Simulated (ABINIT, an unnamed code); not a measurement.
# Quasiparticle gap of Sr3BiN (Pm-3m) in ABINIT, part 2 of 3

How does a plane-wave GW calculation on Sr3BiN (Pm-3m) run from the first input to the gap?

ABINIT 10.8.3; LDA and many-body steps on it, plane waves. Known limits of the many-body steps: not at the basis limit; model gap, bands may invert with spin-orbit coupling; screening runs away on this mesh; no spin-orbit coupling; coarse k mesh.

So far. Step 2 (Ground state): The gap is direct, at Γ.

### Step 3. Bands along the symmetry lines

Level of this step: DFT, LDA, plane waves, norm-conserving pseudopotentials (ABINIT).

Levels along a band path, at the cheap level, show where the edges lie and whether the meshes to come will hold them.

run.abi

```
acell 3*1.0 Angstrom
rprim 
  5.234939930000 0.000000000000 0.000000000000
  0.000000000000 5.234939930000 0.000000000000
  0.000000000000 0.000000000000 5.234939930000
ntypat 3
znucl 38 83 7
natom 5
typat 1 1 1 2 3
xred 
  0.500000000000 0.500000000000 0.000000000000
  0.000000000000 0.500000000000 0.500000000000
  0.500000000000 0.000000000000 0.500000000000
  0.000000000000 0.000000000000 0.000000000000
  0.500000000000 0.500000000000 0.500000000000
pp_dirpath "pseudos"
pseudos "Sr.upf, Bi.upf, N.upf"
ecut 36
iscf -2
irdden 1
kptopt 0
nkpt 50
kpt 
  0.00000000 0.00000000 0.00000000
  0.00000000 0.06250000 0.00000000
  0.00000000 0.12500000 0.00000000
  0.00000000 0.18750000 0.00000000
  0.00000000 0.25000000 0.00000000
  0.00000000 0.31250000 0.00000000
  0.00000000 0.37500000 0.00000000
  0.00000000 0.43750000 0.00000000
  0.00000000 0.50000000 0.00000000
  0.06250000 0.50000000 0.00000000
  0.12500000 0.50000000 0.00000000
  0.18750000 0.50000000 0.00000000
  0.25000000 0.50000000 0.00000000
  0.31250000 0.50000000 0.00000000
  0.37500000 0.50000000 0.00000000
  0.43750000 0.50000000 0.00000000
  0.50000000 0.50000000 0.00000000
  0.43750000 0.43750000 0.00000000
  0.37500000 0.37500000 0.00000000
  0.31250000 0.31250000 0.00000000
  0.25000000 0.25000000 0.00000000
  0.18750000 0.18750000 0.00000000
  0.12500000 0.12500000 0.00000000
  0.06250000 0.06250000 0.00000000
  0.00000000 0.00000000 0.00000000
  0.06250000 0.06250000 0.06250000
  0.12500000 0.12500000 0.12500000
  0.18750000 0.18750000 0.18750000
  0.25000000 0.25000000 0.25000000
  0.31250000 0.31250000 0.31250000
  0.37500000 0.37500000 0.37500000
  0.43750000 0.43750000 0.43750000
  0.50000000 0.50000000 0.50000000
  0.43750000 0.50000000 0.43750000
  0.37500000 0.50000000 0.37500000
  0.31250000 0.50000000 0.31250000
  0.25000000 0.50000000 0.25000000
  0.18750000 0.50000000 0.18750000
  0.12500000 0.50000000 0.12500000
  0.06250000 0.50000000 0.06250000
  0.00000000 0.50000000 0.00000000
  0.50000000 0.50000000 0.50000000
  0.50000000 0.50000000 0.43750000
  0.50000000 0.50000000 0.37500000
  0.50000000 0.50000000 0.31250000
  0.50000000 0.50000000 0.25000000
  0.50000000 0.50000000 0.18750000
  0.50000000 0.50000000 0.12500000
  0.50000000 0.50000000 0.06250000
  0.50000000 0.50000000 0.00000000
istwfk *1
nband 36
nbdbuf 2
tolwfr 1e-08
nstep 40
prtwf 0
prtvol 0
indata_prefix "in"
outdata_prefix "out"
tmpdata_prefix "tmp"
```

Launch:

```console
$ OMP_NUM_THREADS=1 mpirun -n 8 abinit run.abi > log
```

Numbers of over 12 decimals in the logs are rounded to 6 here.

What it wrote:

```text
.Version 10.8.3 of ABINIT. v10.8.2 released Aug 2026.

 Symmetries : space group Pm -3 m (#221); Bravais cP (primitive cubic)
[... echo of the input left out ...]
== DATASET  1 ==================================================================
-   mpi_nproc: 8, omp_nthreads: 1 (-1 if OMP is not activated)

--- !DatasetInfo
iteration_state: {dtset: 1, }
dimensions: {natom: 5, nkpt: 50, mband: 36, nsppol: 1, nspinor: 1, nspden: 1, mpw: 10026, }
cutoff_energies: {ecut:  36.0, pawecutdg:  -1.0, }
electrons: {nelect:   5.80000000E+01, charge:   0.00000000E+00, occopt:   1.00000000E+00, tsmear:   1.00000000E-02, }

 Real(R)+Recip(G) space primitive vectors, cartesian coordinates (Bohr,Bohr^-1):
 R(1)=  9.8926028  0.0000000  0.0000000  G(1)=  0.1010856  0.0000000  0.0000000
 R(2)=  0.0000000  9.8926028  0.0000000  G(2)=  0.0000000  0.1010856  0.0000000
 R(3)=  0.0000000  0.0000000  9.8926028  G(3)=  0.0000000  0.0000000  0.1010856
 Unit cell volume ucvol=  9.6812561E+02 bohr^3
 Angles (23,13,12)=  9.00000000E+01  9.00000000E+01  9.00000000E+01 degrees

 getcut: wavevector=  0.0000  0.0000  0.0000  ngfft=  54  54  54
         ecut(hartree)=     36.000   => boxcut(ratio)=   2.02100

--- Pseudopotential description ------------------------------------------------
- Sr Generated using ONCVPSP code by D. R. Hamann
- 38.00000  10.00000  180309                  znucl, zion, pspdat
12 -1012 2 -1 1812                            pspcod,pspxc,lmax,lloc,mmax
     nproj     2     2     2
  pspatm : epsatm=   12.22067766
         --- l  ekb(1:nproj) -->
             0   10.067142    1.054393
             1    7.520551    1.675795
             2    4.085003    0.971115
 pspatm: atomic psp has been read  and splines computed

- Bi Generated using ONCVPSP code by D. R. Hamann
- 83.00000  23.00000  180309                  znucl, zion, pspdat
12 -1012 2 -1 1454                            pspcod,pspxc,lmax,lloc,mmax
     nproj     2     2     2
  pspatm : epsatm=   28.50282335
         --- l  ekb(1:nproj) -->
[...]
pspatm: atomic psp has been read  and splines computed

- N Generated using ONCVPSP code by D. R. Hamann
-  7.00000   5.00000  180309                  znucl, zion, pspdat
12 -1012 1 -1 1058                            pspcod,pspxc,lmax,lloc,mmax
     nproj     2     2     0
  pspatm : epsatm=    5.30777321
         --- l  ekb(1:nproj) -->
[...]
pspatm: atomic psp has been read  and splines computed

--------------------------------------------------------------------------------

================================================================================
 prteigrs : about to open file out_EIG
 Non-SCF case, kpt    1 (  0.00000  0.00000  0.00000), residuals and eigenvalues=
  2.90E-09  1.45E-09  2.58E-09  4.35E-09  4.41E-09  3.41E-09  6.32E-09  1.83E-09
  3.12E-09  3.27E-09  2.31E-09  3.54E-09  2.05E-09  5.49E-09  8.04E-09  3.20E-09
[...]
9.33E-09  6.90E-09  2.03E-08  2.30E-04
[...]
Non-SCF case, kpt   49 (  0.50000  0.50000  0.06250), residuals and eigenvalues=
[...]
Non-SCF case, kpt   50 (  0.50000  0.50000  0.00000), residuals and eigenvalues=
[...]
1.5581E-01  2.0277E-01  2.0281E-01  2.0281E-01  2.2235E-01  3.2947E-01
  3.5995E-01  3.5995E-01  3.6109E-01  3.6109E-01  3.6980E-01  3.9900E-01

--- !ResultsGS
iteration_state: {dtset: 1, }
comment   : Summary of ground state results
lattice_vectors:
- [  9.8926028,   0.0000000,   0.0000000, ]
- [  0.0000000,   9.8926028,   0.0000000, ]
- [  0.0000000,   0.0000000,   9.8926028, ]
lattice_lengths: [   9.89260,    9.89260,    9.89260, ]
lattice_angles: [ 90.000,  90.000,  90.000, ] # degrees, (23, 13, 12)
lattice_volume:   9.6812561E+02
convergence: {deltae:  0.000E+00, res2:  0.000E+00, residm:  9.971E-09, diffor:  0.000E+00, }
etotal    :  -3.45529913E+02
entropy   :   0.00000000E+00
fermie    :   2.56169248E-01
cartesian_stress_tensor: null
pressure_GPa: null
xred      :
- [  5.0000E-01,   5.0000E-01,   0.0000E+00, Sr]
- [  0.0000E+00,   5.0000E-01,   5.0000E-01, Sr]
- [  5.0000E-01,   0.0000E+00,   5.0000E-01, Sr]
- [  0.0000E+00,   0.0000E+00,   0.0000E+00, Bi]
- [  5.0000E-01,   5.0000E-01,   5.0000E-01,  N]
cartesian_forces: null
force_length_stats: {min: null, max: null, mean: null, }

 Integrated electronic density in atomic spheres:
 ------------------------------------------------
 Atom  Sphere_radius  Integrated_density
[...]
================================================================================

 ----iterations are completed or convergence reached----

 Mean square residual over all n,k,spin=   51.711E-10; max=  99.711E-10
 reduced coordinates (array xred) for    5 atoms
[...]
0.000000000000      0.000000000000      0.000000000000
       0.500000000000      0.500000000000      0.500000000000

 cartesian coordinates (angstrom) at end:
[...]
length scales=  1.889726125908  1.889726125908  1.889726125908 bohr
              =  1.000000000000  1.000000000000  1.000000000000 angstroms
 prteigrs : about to open file out_EIG
 Eigenvalues (hartree) for nkpt=  50  k points:
 kpt#   1, nband= 36, wtk=  1.00000, kpt=  0.0000  0.0000  0.0000 (reduced coord)
[...]
kpt#   2, nband= 36, wtk=  1.00000, kpt=  0.0000  0.0625  0.0000 (reduced coord)
[...]
kpt#   3, nband= 36, wtk=  1.00000, kpt=  0.0000  0.1250  0.0000 (reduced coord)
[...]
kpt#  49, nband= 36, wtk=  1.00000, kpt=  0.5000  0.5000  0.0625 (reduced coord)
[...]
0.36247    0.36247    0.36995    0.39933
 kpt#  50, nband= 36, wtk=  1.00000, kpt=  0.5000  0.5000  0.0000 (reduced coord)
[...]
-0.37323   -0.37323   -0.36493   -0.36436   -0.35379   -0.13968   -0.10952    0.15581
   0.15581    0.20277    0.20281    0.20281    0.22235    0.32947    0.35995    0.35995
   0.36109    0.36109    0.36980    0.39900

== END DATASET(S) ==============================================================
================================================================================

 -outvars: echo values of variables after computation  --------
            nband          36
             nkpt          50
          spgroup         221
 [... the other variables as echoed above ...]

 Calculation completed.
```

Numbers from this step:

```
gap                        : 0.2585 eV
k of the valence top       : 0, 0, 0
k of the conduction bottom : 0, 0, 0
least direct gap           : 0.2585 eV
```

The gap is 0.259 eV, as in the run before at this level.

The electronic bands at the labelled points (eV, zero at the top of the highest filled band):

| point | band 26 | band 27 | band 28 | band 29 | band 30 | band 31 | band 32 | band 33 |
| --- | --- | --- | --- | --- | --- | --- | --- | --- |
| Γ | -0.90 | 0.00 | 0.00 | 0.00 | 0.26 | 0.26 | 0.29 | 1.32 |
| halfway | -1.04 | -1.04 | -0.44 | -0.44 | 0.73 | 0.81 | 1.53 | 2.37 |
| X | -1.20 | -1.20 | -0.65 | -0.65 | 1.48 | 1.60 | 1.86 | 2.78 |
| halfway | -1.33 | -1.32 | -1.21 | -0.80 | 1.92 | 2.31 | 2.52 | 2.76 |
| M | -1.45 | -1.45 | -1.45 | -0.92 | 1.99 | 2.82 | 2.82 | 2.85 |
| halfway | -1.21 | -1.19 | -0.87 | -0.65 | 1.19 | 1.83 | 1.94 | 2.19 |
| Γ | -0.90 | 0.00 | 0.00 | 0.00 | 0.26 | 0.26 | 0.29 | 1.32 |
| halfway | -1.87 | -1.17 | -1.09 | -1.09 | 1.83 | 1.83 | 2.05 | 2.92 |
| R | -2.38 | -1.51 | -1.51 | -1.51 | 1.82 | 1.82 | 1.82 | 2.81 |
| halfway | -1.57 | -1.42 | -1.40 | -1.25 | 2.34 | 2.36 | 2.44 | 2.57 |
| X | -1.20 | -1.20 | -0.65 | -0.65 | 1.48 | 1.60 | 1.86 | 2.78 |
| jump to R | -2.38 | -1.51 | -1.51 | -1.51 | 1.82 | 1.82 | 1.82 | 2.81 |
| halfway | -1.73 | -1.52 | -1.52 | -1.49 | 1.99 | 2.35 | 2.35 | 3.00 |
| M | -1.45 | -1.45 | -1.45 | -0.92 | 1.99 | 2.82 | 2.82 | 2.85 |

### Step 4. Empty states on the mesh, 2×2×2 mesh, 501 bands

The sums over transitions need many empty states on a uniform mesh; this step solves for them.

run.abi

```
acell 3*1.0 Angstrom
rprim 
  5.234939930000 0.000000000000 0.000000000000
  0.000000000000 5.234939930000 0.000000000000
  0.000000000000 0.000000000000 5.234939930000
ntypat 3
znucl 38 83 7
natom 5
typat 1 1 1 2 3
xred 
  0.500000000000 0.500000000000 0.000000000000
  0.000000000000 0.500000000000 0.500000000000
  0.500000000000 0.000000000000 0.500000000000
  0.000000000000 0.000000000000 0.000000000000
  0.500000000000 0.500000000000 0.500000000000
pp_dirpath "pseudos"
pseudos "Sr.upf, Bi.upf, N.upf"
ecut 36
ngkpt 2 2 2
nshiftk 1
shiftk 0 0 0
kptopt 1
chksymbreak 0
iscf -2
irdden 1
istwfk *1
nband 501
nbdbuf 44
tolwfr 1e-09
nstep 60
prtvol 0
indata_prefix "in"
outdata_prefix "out"
tmpdata_prefix "tmp"
```

What it wrote:

```text
.Version 10.8.3 of ABINIT. v10.8.2 released Aug 2026.

 Symmetries : space group Pm -3 m (#221); Bravais cP (primitive cubic)
[... echo of the input left out ...]
== DATASET  1 ==================================================================
-   mpi_nproc: 8, omp_nthreads: 1 (-1 if OMP is not activated)
-    --> not optimal distribution: autoparal keyword recommended in input file <--

--- !DatasetInfo
iteration_state: {dtset: 1, }
dimensions: {natom: 5, nkpt: 4, mband: 501, nsppol: 1, nspinor: 1, nspden: 1, mpw: 10026, }
cutoff_energies: {ecut:  36.0, pawecutdg:  -1.0, }
electrons: {nelect:   5.80000000E+01, charge:   0.00000000E+00, occopt:   1.00000000E+00, tsmear:   1.00000000E-02, }

 Real(R)+Recip(G) space primitive vectors, cartesian coordinates (Bohr,Bohr^-1):
 R(1)=  9.8926028  0.0000000  0.0000000  G(1)=  0.1010856  0.0000000  0.0000000
 R(2)=  0.0000000  9.8926028  0.0000000  G(2)=  0.0000000  0.1010856  0.0000000
 R(3)=  0.0000000  0.0000000  9.8926028  G(3)=  0.0000000  0.0000000  0.1010856
 Unit cell volume ucvol=  9.6812561E+02 bohr^3
 Angles (23,13,12)=  9.00000000E+01  9.00000000E+01  9.00000000E+01 degrees

 getcut: wavevector=  0.0000  0.0000  0.0000  ngfft=  54  54  54
         ecut(hartree)=     36.000   => boxcut(ratio)=   2.02100

--- Pseudopotential description ------------------------------------------------
- Sr Generated using ONCVPSP code by D. R. Hamann
- 38.00000  10.00000  180309                  znucl, zion, pspdat
12 -1012 2 -1 1812                            pspcod,pspxc,lmax,lloc,mmax
     nproj     2     2     2
  pspatm : epsatm=   12.22067766
         --- l  ekb(1:nproj) -->
             0   10.067142    1.054393
             1    7.520551    1.675795
             2    4.085003    0.971115
 pspatm: atomic psp has been read  and splines computed

- Bi Generated using ONCVPSP code by D. R. Hamann
- 83.00000  23.00000  180309                  znucl, zion, pspdat
12 -1012 2 -1 1454                            pspcod,pspxc,lmax,lloc,mmax
     nproj     2     2     2
  pspatm : epsatm=   28.50282335
         --- l  ekb(1:nproj) -->
[...]
pspatm: atomic psp has been read  and splines computed

- N Generated using ONCVPSP code by D. R. Hamann
-  7.00000   5.00000  180309                  znucl, zion, pspdat
12 -1012 1 -1 1058                            pspcod,pspxc,lmax,lloc,mmax
     nproj     2     2     0
  pspatm : epsatm=    5.30777321
         --- l  ekb(1:nproj) -->
[...]
pspatm: atomic psp has been read  and splines computed

--------------------------------------------------------------------------------

================================================================================
 prteigrs : about to open file out_EIG
 Non-SCF case, kpt    1 (  0.00000  0.00000  0.00000), residuals and eigenvalues=
  1.65E-10  2.03E-10  1.76E-10  2.06E-10  2.93E-10  2.73E-10  3.29E-10  4.26E-10
  6.65E-10  8.48E-10  5.62E-10  5.87E-10  1.81E-10  2.46E-10  2.96E-10  1.43E-10
  2.32E-10  2.67E-10  1.45E-10  2.52E-10  3.26E-10  1.42E-10  1.02E-10  1.23E-10
[...]
6.00E-04  3.96E-04  8.86E-04  2.01E-03  1.25E-03
 -5.3484E+00 -3.0675E+00 -3.0675E+00 -3.0675E+00 -1.0301E+00 -1.0265E+00
 -1.0265E+00 -5.4174E-01 -5.4174E-01 -5.4174E-01 -5.4156E-01 -5.4156E-01
 -3.8127E-01 -3.8127E-01 -3.8127E-01 -3.7147E-01 -3.7147E-01 -3.7147E-01
[...]
4.4072E+00  4.4072E+00  4.4094E+00  4.4143E+00  4.4143E+00  4.4408E+00
  4.5124E+00  4.5127E+00  4.5170E+00  4.5172E+00  4.5178E+00  4.5563E+00
[...]
prteigrs : prtvol=0 or 1, do not print more k-points.

--- !ResultsGS
iteration_state: {dtset: 1, }
comment   : Summary of ground state results
lattice_vectors:
- [  9.8926028,   0.0000000,   0.0000000, ]
- [  0.0000000,   9.8926028,   0.0000000, ]
- [  0.0000000,   0.0000000,   9.8926028, ]
lattice_lengths: [   9.89260,    9.89260,    9.89260, ]
lattice_angles: [ 90.000,  90.000,  90.000, ] # degrees, (23, 13, 12)
lattice_volume:   9.6812561E+02
convergence: {deltae:  0.000E+00, res2:  0.000E+00, residm:  9.994E-10, diffor:  0.000E+00, }
etotal    :  -3.45529913E+02
entropy   :   0.00000000E+00
fermie    :   2.56169248E-01
cartesian_stress_tensor: null
pressure_GPa: null
xred      :
- [  5.0000E-01,   5.0000E-01,   0.0000E+00, Sr]
- [  0.0000E+00,   5.0000E-01,   5.0000E-01, Sr]
- [  5.0000E-01,   0.0000E+00,   5.0000E-01, Sr]
- [  0.0000E+00,   0.0000E+00,   0.0000E+00, Bi]
- [  5.0000E-01,   5.0000E-01,   5.0000E-01,  N]
cartesian_forces: null
force_length_stats: {min: null, max: null, mean: null, }

 Integrated electronic density in atomic spheres:
 ------------------------------------------------
 Atom  Sphere_radius  Integrated_density
[...]
================================================================================

 ----iterations are completed or convergence reached----

 Mean square residual over all n,k,spin=   36.266E-11; max=  99.939E-11
 reduced coordinates (array xred) for    5 atoms
[...]
0.000000000000      0.000000000000      0.000000000000
       0.500000000000      0.500000000000      0.500000000000

 cartesian coordinates (angstrom) at end:
    1      2.617470     2.617470     0.000000
    2      0.000000     2.617470     2.617470
    3      2.617470     0.000000     2.617470
    4      0.000000     0.000000     0.000000
    5      2.617470     2.617470     2.617470
 length scales=  1.889726125908  1.889726125908  1.889726125908 bohr
              =  1.000000000000  1.000000000000  1.000000000000 angstroms
 prteigrs : about to open file out_EIG
 Eigenvalues (hartree) for nkpt=   4  k points:
 kpt#   1, nband=501, wtk=  0.12500, kpt=  0.0000  0.0000  0.0000 (reduced coord)
[...]
4.37902    4.37902    4.39060    4.39060    4.39060    4.40723    4.40723    4.40723
   4.40943    4.41428    4.41428    4.44082    4.51238    4.51270    4.51704    4.51720
   4.51778    4.55632    4.55843    4.56404    4.58814
 prteigrs : prtvol=0 or 1, do not print more k-points.

== END DATASET(S) ==============================================================
================================================================================

 -outvars: echo values of variables after computation  --------
            nband         501
             nkpt           4
          spgroup         221
 [... the other variables as echoed above ...]

 Calculation completed.
```

Numbers from this step:

| Quantity | Value |
| --- | --- |
| gap | 0.2585 eV |
| k of the valence top | 0, 0, 0 |
| k of the conduction bottom | 0, 0, 0 |
| least direct gap | 0.2585 eV |
| k points computed | 4 |
| lowest point of the top converged band, above the valence top | 109.1438 eV |

On this mesh the gap is 0.259 eV.

### Step 5. Screening, 2×2×2 mesh, 457 bands, screening to 217.7 eV

The RPA dielectric matrix is built and inverted for each q.

This step: RPA screening on LDA, plane waves, norm-conserving pseudopotentials.

run.abi: that of step 4 with these lines changed.

```diff
@@ -23,10 +23,11 @@
 chksymbreak 0
-iscf -2
-irdden 1
 istwfk *1
-nband 501
-nbdbuf 44
-tolwfr 1e-09
-nstep 60
-prtvol 0
+occopt 1
+irdwfk 1
+optdriver 3
+nband 457
+ecuteps 8
+inclvkb 2
+awtr 1
+symchi 1
 indata_prefix "in"
```

What it wrote:

```text
.Version 10.8.3 of ABINIT. v10.8.2 released Aug 2026.

 Symmetries : space group Pm -3 m (#221); Bravais cP (primitive cubic)
[... echo of the input left out ...]
== DATASET  1 ==================================================================
-   mpi_nproc: 8, omp_nthreads: 1 (-1 if OMP is not activated)

--- !DatasetInfo
iteration_state: {dtset: 1, }
dimensions: {natom: 5, nkpt: 4, mband: 457, nsppol: 1, nspinor: 1, nspden: 1, mpw: 10026, }
cutoff_energies: {ecut:  36.0, pawecutdg:  -1.0, }
electrons: {nelect:   5.80000000E+01, charge:   0.00000000E+00, occopt:   1.00000000E+00, tsmear:   1.00000000E-02, }

 SCREENING: Calculation of the susceptibility and dielectric matrices

 Based on a program developped by R.W. Godby, V. Olevano, G. Onida, and L. Reining.
 Incorporated in ABINIT by V. Olevano, G.-M. Rignanese, and M. Torrent.
.Using double precision arithmetic ; gwpc =  8

[... cell and pseudopotentials left out ...]
--------------------------------------------------------------------------------

 ==== K-mesh for the wavefunctions ====
 Number of points in the irreducible wedge :     4
[... list of points left out ...]
 Together with 48 symmetry operations and time-reversal symmetry
 yields     8 points in the full Brillouin Zone.

 ==== Q-mesh for the screening function ====
 Number of points in the irreducible wedge :     4
[... list of points left out ...]
 Together with 48 symmetry operations and time-reversal symmetry
 yields     8 points in the full Brillouin Zone.

 setmesh: FFT mesh size selected  =    40x   40x   40
          total number of points  =        64000

 vcoul_init : cutoff-mode = AUXILIARY_FUNCTION
 q-points for optical limit:   1
     1)      0.000010    0.000020    0.000030

- screening: taking advantage of time-reversal symmetry
- Maximum band index for partially occupied states nbvw = 29
- Remaining bands to be divided among processors   nbcw = 428
- Number of bands treated by each node ~53

 Number of electrons calculated from density =   58.0000; Expected =   58.0000
 average of density, n =  0.059910
 r_s =    1.5854
 omega_plasma =   23.6104 [eV]

 calculating chi0 at frequencies [eV] :
  1    0.000000E+00    0.000000E+00
  2    0.000000E+00    2.361042E+01

--------------------------------------------------------------------------------
  q-point number  1        q = ( 0.000000, 0.000000, 0.000000) [r.l.u.]
--------------------------------------------------------------------------------
[... chi0 elements left out ...]
 For q-point:  0.000010 0.000020 0.000030
  dielectric constant = 764.1928
  dielectric constant without local fields = 877.4801

  Average fulfillment of the sum rule on Im[epsilon] for q-point    1 :     87.56  [%]
[... wings left out ...]
  q-point number  2        q = ( 0.500000, 0.000000, 0.000000) [r.l.u.]
--------------------------------------------------------------------------------
[... chi0 elements left out ...]
  Average fulfillment of the sum rule on Im[epsilon] for q-point    2 :     90.39  [%]

 [... 2 further q-points ...]
```

Numbers from this step:

- ε∞ with local fields, on this mesh, along the program's q direction: 764.2
- the same without local fields: 877.5
- plasma frequency: 23.61 eV
- plane waves in the screening matrix: 1021

Local fields lower ε∞ by 13 %. The value itself is an artefact of the mesh, where one narrow direct gap carries too much weight.

(Part 2 of 3 ends here.)

[Paths, hosts, dates, memory and timing lines, banners, echoed tables and standing remarks are left out of the program output.]

[Logs are printed without paths, hosts, clocks, repeated set-up lines and the standing remarks that a program may print on its own settings, such as how far it seeks lower states.]

[Runs of the session that timed out or met a known fault of the program may be left out.]

[Hosts, paths, dates, database ids (printed as entryN), source tags and the programs' standing remarks are cut or masked in the printed files.]

[G0W0 gaps are taken among the corrected bands and points alone; a level outside them can change the order at an edge.]

[Where the unnamed code stands beside ABINIT at settings called matched, ABINIT's density can come from a denser mesh and the files from another edition; pairs whose starting gaps differed by over 0.03 eV were left out, so agreement reads better than it is.]
